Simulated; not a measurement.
# BN (Fmm2): phonons and vibrational spectra, part 2 of 2

Wanted: phonon frequencies of BN (Fmm2) and what follows from them.

DFT LDA, scalar-relativistic, plane waves, PAW; PAW set soft_1.

So far. Step 3 (Relaxing to small forces for the phonons): The largest force component left is 0.57 meV/Å and the pressure is -0.002 GPa, within the tolerances set. The cell now holds 8.78 Å³/atom. Step 4 (Zone-centre response): Before it was imposed, the acoustic sum rule was missed by 9.4e-5 eV/Å² and the charge sum rule by 6.4e-6 e. Small misses are needed for a sound result but don't prove that mesh and cutoff are converged. The relaxed cell has a, b, c = 2.490, 6.556, 4.306 Å (conventional setting).

### Step 5. Response at finite wavevector

Stability and thermal properties need the whole zone. Linear response on a 4×4×4 q mesh gives force constants as far as a supercell of that size would, and the tensors from the zone-centre run are typed in so that the long-range dipole term is interpolated apart.

input.yaml reads:

```yaml
crystal:
  lattice:
    - [0.0, 3.2780964121, 2.1527942673]
    - [1.2448199716, 0.0, 2.1527942673]
    - [1.2448199716, 3.2780964121, 0.0]
  atoms:
    - { symbol: B, position: [0.0001266222, 0.0001266222, 0.9998733778] }
    - { symbol: "N", position: [0.6665733678, 0.6665733678, 0.3334266322] }
kpoints:
  mp_grid: { grid: [12, 12, 12] }
hamiltonian:
  xc: lda
  pseudopotentials: { kind: paw, paw: { folder: soft_1 }, xc_functional: pbe }
scf:
  occupations: { method: fixed }
output:
  eigenvalues: true
phonons:
  method: dfpt
  qmesh: [4, 4, 4]
  temperatures: { t_max: 1000, t_step: 50 }
  qpath:
    path:
      - [[0.0, 0.0, 0.0], [0.5, 0.0, 0.5], [1.0, 0.5, 0.5], [0.5, 0.5, 0.0], [0.0, 0.0, 0.0], [0.0, 0.36963916, 0.36963916]]
      - [[1.0, 0.63036084, 0.63036084], [1.0, 0.5, 0.5]]
      - [[0.5, 0.0, 0.5], [0.5, 0.29753843, 0.79753843]]
      - [[0.5, 0.70246157, 0.20246157], [0.5, 0.5, 0.0]]
    npoints: 10
  non_analytic_term:
    high_frequency_dielectric_tensor: [[4.8823, 0.0, 0.0], [0.0, 2.7329, 0.0], [0.0, 0.0, 4.9133]]
    born_effective_charges:
      - { species: B, tensor: [[2.6968, 0.0, 0.0], [0.0, 0.7207, 0.0], [0.0, 0.0, 2.691]] }
      - { species: "N", tensor: [[-2.6968, 0.0, 0.0], [0.0, -0.7207, 0.0], [0.0, 0.0, -2.691]] }
    source: "zone-centre run at this cell"
```

On the command line:

```sh
dft run input.yaml --threads 4 --pin off --max-ram 10240MiB --backend cpu --events-out ev --progress --plain --runs-dir out
```

Run time: 4.4 min. Hardware: 4 threads of Arm Neoverse V1, shared host; peak memory 0.84 GiB; 17 min of CPU time.

This step gave:

| Property | Result |
| --- | --- |
| sum-rule residual before enforcement | 9.43e-5 eV/Å² |
| lowest frequency on the path | -40.20 cm⁻¹ |
| highest frequency on the path or at a solved wavevector | 1616 cm⁻¹ |
| lowest mode on the q mesh (acoustic modes at Γ apart) | -40.2 cm⁻¹ |

Frequencies (cm⁻¹) solved at each irreducible wavevector; negative means imaginary. Frequencies by wavevector, by row:

| q in reciprocal lattice units | star | mode 1 | mode 2 | mode 3 | mode 4 | mode 5 | mode 6 |
| --- | --- | --- | --- | --- | --- | --- | --- |
| 0 0 0 | 1 | 0 | 0 | 0 | 763.6 | 1388 | 1388 |
| 0 0 0.25 | 8 | 136 | 405.9 | 713.2 | 725.1 | 1333 | 1528 |
| 0 0 -0.5 | 4 | 320.9 | 549 | 619.8 | 1167 | 1286 | 1317 |
| 0 0.25 0.25 | 2 | 289.1 | 621.8 | 743.1 | 988.2 | 1296 | 1345 |
| 0 0.25 -0.5 | 8 | 288.8 | 640 | 744.3 | 989.9 | 1298 | 1330 |
| 0 0.25 -0.25 | 4 | 139.7 | 408.2 | 713.4 | 738.6 | 1335 | 1505 |
| 0 -0.5 -0.5 | 1 | 340.1 | 551.1 | 635.2 | 1166 | 1290 | 1300 |
| 0.25 0 0.25 | 2 | -27.9 | 48.4 | 77.8 | 815.4 | 1387 | 1390 |
| 0.25 0 -0.5 | 8 | 148.8 | 405.6 | 715.9 | 750.6 | 1332 | 1488 |
| 0.25 0 -0.25 | 4 | 320 | 549 | 619.7 | 1167 | 1287 | 1317 |
| 0.25 0.25 0 | 2 | 106.5 | 406.4 | 711.4 | 719.8 | 1334 | 1538 |
| 0.25 0.25 -0.5 | 4 | 280.2 | 631.4 | 744.4 | 990.2 | 1296 | 1337 |
| 0.25 0.25 -0.25 | 8 | 271.1 | 619.2 | 744.2 | 991.2 | 1297 | 1343 |
| 0.25 -0.5 -0.25 | 2 | 319.6 | 550 | 617.3 | 1168 | 1290 | 1314 |
| 0.25 -0.25 -0.5 | 2 | 164.6 | 410 | 712.1 | 755.9 | 1336 | 1480 |
| -0.5 0 -0.5 | 1 | -40.2 | 67.6 | 108.7 | 812.1 | 1386 | 1392 |
| -0.5 0.25 -0.25 | 2 | 269.9 | 640.4 | 745.7 | 992 | 1295 | 1329 |
| -0.5 -0.5 0 | 1 | 294.7 | 548.9 | 598.8 | 1169 | 1289 | 1330 |

Interpolated from a 4×4×4 q mesh, with the LO-TO term (at Γ the limit along the path; where Γ stands inside the path, tables give the limit on arrival). Phonon branches along the path, in cm⁻¹:

| point | branch 1 | branch 2 | branch 3 | branch 4 | branch 5 | branch 6 |
| --- | --- | --- | --- | --- | --- | --- |
| Γ | 0 | 0 | 0 | 819 | 1388 | 1388 |
| halfway | -28 | 48 | 78 | 815 | 1387 | 1390 |
| Y | -40 | 68 | 109 | 812 | 1386 | 1392 |
| halfway | 165 | 410 | 712 | 756 | 1336 | 1480 |
| T | 340 | 551 | 635 | 1166 | 1290 | 1300 |
| halfway | 320 | 550 | 617 | 1168 | 1290 | 1314 |
| Z | 295 | 549 | 599 | 1169 | 1289 | 1330 |
| halfway | 106 | 406 | 711 | 720 | 1334 | 1538 |
| Γ | 0 | 0 | 0 | 764 | 1388 | 1613 |
| halfway | 199 | 576 | 684 | 824 | 1320 | 1471 |
| Σ0 | 335 | 598 | 827 | 1082 | 1216 | 1297 |
| jump to U0 | 335 | 598 | 827 | 1082 | 1216 | 1297 |
| halfway | 336 | 624 | 650 | 1138 | 1271 | 1295 |
| T | 340 | 551 | 635 | 1166 | 1290 | 1300 |
| jump to Y | -40 | 68 | 109 | 812 | 1386 | 1392 |
| halfway | 145 | 471 | 704 | 751 | 1335 | 1470 |
| C0 | 307 | 594 | 840 | 1063 | 1234 | 1294 |
| jump to A0 | 307 | 594 | 840 | 1063 | 1234 | 1294 |
| halfway | 301 | 584 | 752 | 1112 | 1264 | 1294 |
| Z | 295 | 549 | 599 | 1169 | 1289 | 1330 |

Tetrahedra on a 32×32×32 mesh, mean over bins of 20 cm-1. Interpolated from a 4×4×4 q mesh. The phonon density of states by wavenumber; read off at these points:

wavenumber (cm⁻¹), phonon density of states (1/cm⁻¹/cell) and a bar:
```
      -50     0.0000 
      -10     0.0001 
       30     0.0005 #
       90     0.0025 ###
      130     0.0029 ####
      170     0.0030 ####
      210     0.0034 #####
      270     0.0049 #######
      310     0.0098 #############
      350     0.0012 ##
      390     0.0014 ##
      450     0.0018 ##
      490     0.0023 ###
      530     0.0033 #####
      570     0.0037 #####
      610     0.0098 #############
      630     0.0098 #############
      670     0.0068 #########
      710     0.0061 ########
      750     0.0063 #########
      810     0.0029 ####
      850     0.0019 ###
      890     0.0013 ##
      930     0.0015 ##
      990     0.0018 ##
     1030     0.0022 ###
     1070     0.0040 ######
     1110     0.0024 ###
     1170     0.0004 #
     1210     0.0007 #
     1250     0.0017 ##
     1290     0.0219 ##############################
     1350     0.0078 ###########
     1390     0.0043 ######
     1430     0.0033 ####
     1470     0.0048 #######
     1530     0.0019 ###
     1570     0.0009 #
     1610     0.0001
```

The partial phonon density of states has structure finer than the step of the table below, so its rows give means over 50 cm⁻¹, whole bins alone (the curve runs from -50.1 to 1669 cm⁻¹). Peaks (cm⁻¹: height): B 620.3: 0.00732, 1301.5: 0.0118; N 306.7: 0.00751, 760.8: 0.00269, 1074.4: 0.00273, 1301.5: 0.00829.

Phonopy on the run's constants, 21x21x21 mesh, Gaussian sigma 12.3 cm-1. Interpolated from a 4×4×4 q mesh. Partial phonon density of states against wavenumber; means over each step; values in 1/cm⁻¹/cell:

| wavenumber (cm⁻¹) | B | N |
| --- | --- | --- |
| 0 | 9.3e-5 | 1.2e-4 |
| 50 | 4.3e-4 | 6.0e-4 |
| 100 | 0.00116 | 0.00168 |
| 150 | 0.00121 | 0.00199 |
| 200 | 9.9e-4 | 0.00210 |
| 250 | 0.00119 | 0.00322 |
| 300 | 0.00118 | 0.00601 |
| 350 | 5.4e-4 | 0.00187 |
| 400 | 6.1e-4 | 7.8e-4 |
| 450 | 8.4e-4 | 0.00105 |
| 500 | 0.00123 | 0.00155 |
| 550 | 0.00186 | 0.00200 |
| 600 | 0.00583 | 0.00218 |
| 650 | 0.00546 | 0.00237 |
| 700 | 0.00387 | 0.00258 |
| 750 | 0.00322 | 0.00261 |
| 800 | 0.00178 | 0.00181 |
| 850 | 8.1e-4 | 0.00111 |
| 900 | 5.1e-4 | 8.5e-4 |
| 950 | 5.4e-4 | 9.8e-4 |
| 1000 | 6.1e-4 | 0.00130 |
| 1050 | 6.5e-4 | 0.00216 |
| 1100 | 4.5e-4 | 0.00231 |
| 1150 | 1.5e-4 | 0.00140 |
| 1200 | 4.7e-4 | 1.1e-4 |
| 1250 | 0.00204 | 6.3e-4 |
| 1300 | 0.00911 | 0.00616 |
| 1350 | 0.00515 | 0.00317 |
| 1400 | 0.00255 | 0.00154 |
| 1450 | 0.00230 | 0.00152 |
| 1500 | 0.00209 | 0.00148 |
| 1550 | 8.3e-4 | 6.0e-4 |
| 1600 | 2.0e-4 | 1.5e-4 |

Second derivatives of the energy by pair, one row for each kind of neighbour of each atom listed. Each entry sums the pair over the periodic images of the supercell that the q mesh stands for, and in a polar crystal it holds the long-range dipole part too. Force constants by pair, by row:

| atom | neighbour | distance (Å) | third of the trace (eV/Å²) | along the pair's line (eV/Å²) |
| --- | --- | --- | --- | --- |
| B1 | itself | 0 | 39.64 | – |
| B1 | N | 1.436 | -12.03 | -23.08 |
| B1 | N | 1.436 | -12.01 | -23.12 |
| B1 | B | 2.487 | -0.6055 | -4.66 |
| B1 | B | 2.49 | -0.6153 | -4.652 |
| B1 | N | 2.869 | -0.312 | 1.234 |
| B1 | N | 2.874 | -0.3007 | 1.244 |
| B1 | N | 3.356 | -0.0471 | 0.292 |
| B1 | B | 3.506 | 0.1051 | -0.3545 |
| N2 | itself | 0 | 40.66 | – |
| N2 | B | 1.436 | -12.03 | -23.08 |
| N2 | B | 1.436 | -12.01 | -23.12 |
| N2 | N | 2.487 | -0.7287 | -5.02 |
| N2 | N | 2.49 | -0.7076 | -4.9 |
| N2 | B | 2.869 | -0.312 | 1.234 |
| N2 | B | 2.874 | -0.3007 | 1.244 |
| N2 | B | 3.356 | -0.0471 | 0.292 |
| N2 | N | 3.506 | -0.0246 | -0.3116 |

Symmetry leaves 18 wavevectors to solve. The lowest mode among them, the acoustic zeros apart, lies at q = (-0.5, 0, -0.5) and is imaginary, 40.2i cm⁻¹, so the energy falls along it.

### Step 6. Finite displacements in a supercell

Finite displacements in a 2×2×2 supercell give force constants from forces alone. They are exact at the wavevectors that the supercell holds, where they check the linear-response result.

Changes to input.yaml since step 5:

```diff
@@ -18,4 +18,4 @@
 phonons:
-  method: dfpt
-  qmesh: [4, 4, 4]
+  method: fd
+  supercell: [2, 2, 2]
   temperatures: { t_max: 1000, t_step: 50 }
```

Run time: 54 s. Hardware: 4 threads; peak memory 0.92 GiB.

This step gave:

| Property | Result |
| --- | --- |
| atoms in the supercell | 16 |
| sum-rule residual before enforcement | 4.35e-4 eV/Å² |
| lowest optical zone-centre mode | 763.5 cm⁻¹ |

At Γ the two methods differ by at most 0.0 cm⁻¹.

### Step 7. Results

```
space group after relaxation (within 0.01 Å)            : Fmm2
volume per atom                                         : 8.78 Å³
gap on the k-mesh                                       : 3.40 eV
highest optical mode at the zone centre (no LO-TO term) : 1389 cm⁻¹
top of the zone-centre spectrum with the field          : 1616 cm⁻¹
lowest optical zone-centre mode                         : 764 cm⁻¹
mean high-frequency dielectric constant                 : 4.18
mean static dielectric constant                         : 5.46
largest Born charge (third of the trace)                : 2.04 e
lowest mode on the q mesh (acoustic modes at Γ apart)   : -40.2 cm⁻¹
highest frequency on the path or at a solved wavevector : 1616 cm⁻¹
imaginary modes on the 4×4×4 q mesh                     : yes
```

In words: Modes are clearly imaginary (beyond 10i cm⁻¹) at 2 of the 18 irreducible wavevectors, most at q = (-0.5, 0, -0.5) (40.2i cm⁻¹), so this structure is not a minimum of the energy. Without the field, the optical modes at Γ span 764 to 1389 cm⁻¹. With the macroscopic field of the longitudinal modes the top of the zone-centre spectrum lies at 1616 cm⁻¹, against 1389 cm⁻¹ without it. Lattice motion raises the mean dielectric constant from 4.176 to 5.465. The strongest infrared line is at 1388 cm⁻¹. Finite displacements and linear response differ by 0.0 cm⁻¹ in the highest zone-centre mode. The program warns that the interpolation holds no quadrupole term, so branches close to Γ can be off in this crystal. The PAW files were made for PBE and serve the other functionals too. These are harmonic frequencies at zero temperature: anharmonic shifts, linewidths and thermal expansion are left out.

[Logs are printed without paths, hosts, clocks, repeated set-up lines and the standing remarks that a program may print on its own settings, such as how far it seeks lower states.]

[Hosts, paths, dates, database ids (printed as entryN), source tags and the programs' standing remarks are cut or masked in the printed files.]
